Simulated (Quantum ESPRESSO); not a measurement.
# How volume moves the moments of NiAgO2, part 2 of 2

Wanted: the trend of the moments of NiAgO2 with volume.

Quantum ESPRESSO 7.5; PBE with U = 6 eV on Ni d (ortho-atomic projectors); plane waves with GBRV 1.5 PBE potentials, no spin-orbit coupling.

So far, absolute magnetization (μB): step 2 (volume 0.92, ferro ++) 3.65; step 3 (volume 0.92, antiferro +-) 3.40.

## (5) Volume 1.08, ferro ++

Input file pw.in:

```
&CONTROL
  calculation = 'scf'
  prefix = 'pwscf'
  outdir = './tmp'
  pseudo_dir = './pseudo'
  disk_io = 'nowf'
  tprnfor = .true.
  tstress = .true.
/
&SYSTEM
  ibrav = 0
  nat = 8
  ntyp = 3
  ecutwfc = 40
  ecutrho = 280
  nbnd = 64
  occupations = 'smearing'
  smearing = 'fd'
  degauss = 0.00367493
  nspin = 2
  starting_magnetization(1) = 0.1111
  starting_magnetization(2) = 0
  starting_magnetization(3) = 0
/
&ELECTRONS
  conv_thr = 1.6d-08
  electron_maxstep = 150
  mixing_beta = 0.3
/
ATOMIC_SPECIES
Ni     58.6934 ni_pbe_v1.4.uspp.F.UPF
Ag    107.8682 ag_pbe_v1.4.uspp.F.UPF
O      15.9990 o_pbe_v1.2.uspp.F.UPF
CELL_PARAMETERS bohr
   5.8148723421    0.0000000000    0.0000000000
  -2.9074361709    5.0358271679    0.0000000000
   0.0000000000    0.0000000000   23.8769590032
ATOMIC_POSITIONS crystal
Ni      0.0000000000    0.0000000000    0.5000000000
Ni      0.0000000000    0.0000000000    0.0000000000
Ag      0.6666666700    0.3333333300    0.7500000000
Ag      0.3333333300    0.6666666700    0.2500000000
O       0.3333333300    0.6666666700    0.4180620000
O       0.6666666700    0.3333333300    0.9180620000
O       0.6666666700    0.3333333300    0.5819380000
O       0.3333333300    0.6666666700    0.0819380000
K_POINTS automatic
8 8 2 0 0 0
HUBBARD {ortho-atomic}
U Ni-3d 6.0000
```

Started as:

```bash
OMP_NUM_THREADS=1 mpirun -n 4 pw.x -nk 4 -in pw.in > pw.out
```

The program printed:

```text
     [... lines left out ...]
Program PWSCF v.7.5 starts
     [... lines left out ...]
     number of atoms/cell      =            8
     [... lines left out ...]
     number of electrons       =        98.00
     number of Kohn-Sham states=           64
     kinetic-energy cutoff     =      40.0000  Ry
     charge density cutoff     =     280.0000  Ry
     scf convergence threshold =      1.6E-08
     [... lines left out ...]
     24 Sym. Ops., with inversion, found (12 have fractional translation)
     [... lines left out ...]
     number of k points=    20  Fermi-Dirac smearing, width (Ry)=  0.0037
     [... lines left out ...]
     iteration # 20     ecut=    40.00 Ry     beta= 0.30
     [... lines left out ...]
     Magnetic moment per site  (integrated on atomic sphere of radius R)
     atom   1 (R=0.276)  charge= 15.4998  magn=  1.4869
     atom   2 (R=0.276)  charge= 15.4998  magn=  1.4869
     atom   3 (R=0.285)  charge= 15.5669  magn= -0.1077
     atom   4 (R=0.285)  charge= 15.5669  magn= -0.1077
     atom   5 (R=0.276)  charge=  5.4956  magn= -0.2057
     atom   6 (R=0.276)  charge=  5.4956  magn= -0.2057
     atom   7 (R=0.276)  charge=  5.4956  magn= -0.2057
     atom   8 (R=0.276)  charge=  5.4956  magn= -0.2057
     [... lines left out ...]
     Tr[ns(  1)] (up, down, total) =   4.84295  3.32402  8.16697
     [... lines left out ...]
     Tr[ns(  2)] (up, down, total) =   4.84295  3.32402  8.16697
     [... lines left out ...]
     the Fermi energy is     9.7996 ev
!    total energy              =   -1406.41244650 Ry
     estimated scf accuracy    <          4.7E-09 Ry
     smearing contrib. (-TS)   =      -0.00220468 Ry
     [... lines left out ...]
     total magnetization       =     2.00 Bohr mag/cell
     absolute magnetization    =     4.27 Bohr mag/cell
     convergence has been achieved in  20 iterations
     [... lines left out ...]
     Total force =     0.011945     Total SCF correction =     0.000107
     [... lines left out ...]
          total   stress  (Ry/bohr**3)                   (kbar)     P=      -90.11
     [... lines left out ...]
```

Elapsed: 2.5 min, on 4 MPI ranks of Intel Xeon at 2.70GHz, shared host; peak memory 0.69 GiB.

This step gave:

```yaml
smearing_term_ts: 0.03000 eV
pressure: -9.011 GPa
magnetization: 2 μB
absolute_magnetization: 4.268 μB
final_state: ferromagnetic
largest_moment: 1.487 μB
```

## (6) What a mistake does

One input was spoiled on purpose, to see how the program answers.

pw.in: that of step 5 with these lines changed.

```diff
@@ -26,3 +26,3 @@
   conv_thr = 1.6d-08
-  electron_maxstep = 150
+  electron_maxstep = 100
   mixing_beta = 0.3
@@ -33,6 +33,6 @@
 O      15.9990 o_pbe_v1.2.uspp.F.UPF
-CELL_PARAMETERS bohr
-   5.8148723421    0.0000000000    0.0000000000
-  -2.9074361709    5.0358271679    0.0000000000
-   0.0000000000    0.0000000000   23.8769590032
+CELL_PARAMETERS angstrom
+   2.9991629743    0.0000000000    0.0000000000
+  -1.4995814871    2.5973513258    0.0000000000
+   0.0000000000    0.0000000000   12.3151270000
 ATOMIC_POSITIONS crystal
@@ -49,2 +49,2 @@
 HUBBARD {ortho-atomic}
-U Ni-3d 6.0000
+U Ni-3d -4.0000
```

The program printed:

```text
     [... lines left out ...]
Program PWSCF v.7.5 starts
     Error in routine card_hubbard (2):
     Unknown case for lda_plus_u_kind...
 %%%%%%%%%%%%%%%%%%%%%%%%%%%%%%%%%%%%%%%%%%%%%%%%%%%%%%%%%%%%%%%%%%%%%%%%%%%%%%
     stopping ...
```

Elapsed: 0.92 s, on 4 MPI ranks; peak memory 0.05 GiB.

The input was rejected at the start.

The program's message: “card_hubbard (2): Unknown case for lda_plus_u_kind...”

The fault put into the input: a negative U.

## (7) The series

The runs not shown differ from these in the moved quantity alone.

States, by row:

```csv
volume,ferro ++,antiferro +-,no spin polarisation
0.92,ferromagnetic,antiferromagnetic,non-magnetic
0.96,ferromagnetic,antiferromagnetic,non-magnetic
1,ferromagnetic,antiferromagnetic,non-magnetic
1.04,ferromagnetic,antiferromagnetic,non-magnetic
1.08,ferromagnetic,antiferromagnetic,non-magnetic
```

Table of largest site moment by volume:

```csv
volume (factor),ferro ++ (μB),antiferro +- (μB)
0.9200,1.34,1.34
0.9600,1.38,1.38
1.0000,1.42,1.42
1.0400,1.45,1.45
1.0800,1.49,1.49
```

The energy less that of the parallel start by volume; values in meV a seeded atom:

```csv
volume (factor),antiferro +-,no spin polarisation
0.9200,27.8,881
0.9600,27.5,943
1.0000,27.0,1006
1.0400,26.2,1069
1.0800,25.3,1132
```

Table of energy over the lowest by volume; values in meV an atom:

```csv
volume (factor),ferro ++,antiferro +-,no spin polarisation
0.9200,52.0,58.9,272
0.9600,15.3,22.2,251
1.0000,0,6.74,252
1.0400,1.56,8.11,269
1.0800,16.3,22.6,299
```

## (8) Summary of results

```json
{
  "moment, parallel start": "1.34 to 1.49 μB",
  "states met from these starts": "antiferromagnetic and ferromagnetic"
}
```

**Reading.** The moment of the parallel start goes from 1.34 μB at 0.92 to 1.49 μB at 1.08. The net moment of the cell goes from 2 to 2 μB. The radius of the spheres follows the nearest distance, so part of the change of the site moments is the spheres'. The largest moment of the start antiferro +- lies between 1.34 and 1.49 μB. The start antiferro +- lies over the parallel one at every finished point, by 25.3 to 27.8 meV a seeded atom. The smearing term is large for its width, so states at the Fermi level are partly filled: at this level the cell is a metal or has a gap of a few widths at most.

[Logs and program files are shortened in this print: banners, set-up blocks, solver, clock and traceback lines can be left out without a mark of their own.]

[Logs are printed without paths, hosts, clocks, repeated set-up lines and the standing remarks that a program may print on its own settings, such as how far it seeks lower states.]

[Hosts, paths, dates, database ids (printed as entryN), source tags and the programs' standing remarks are cut or masked in the printed files.]

[Where a cell is said to come from a database of computed structures, the database is the Materials Project.]
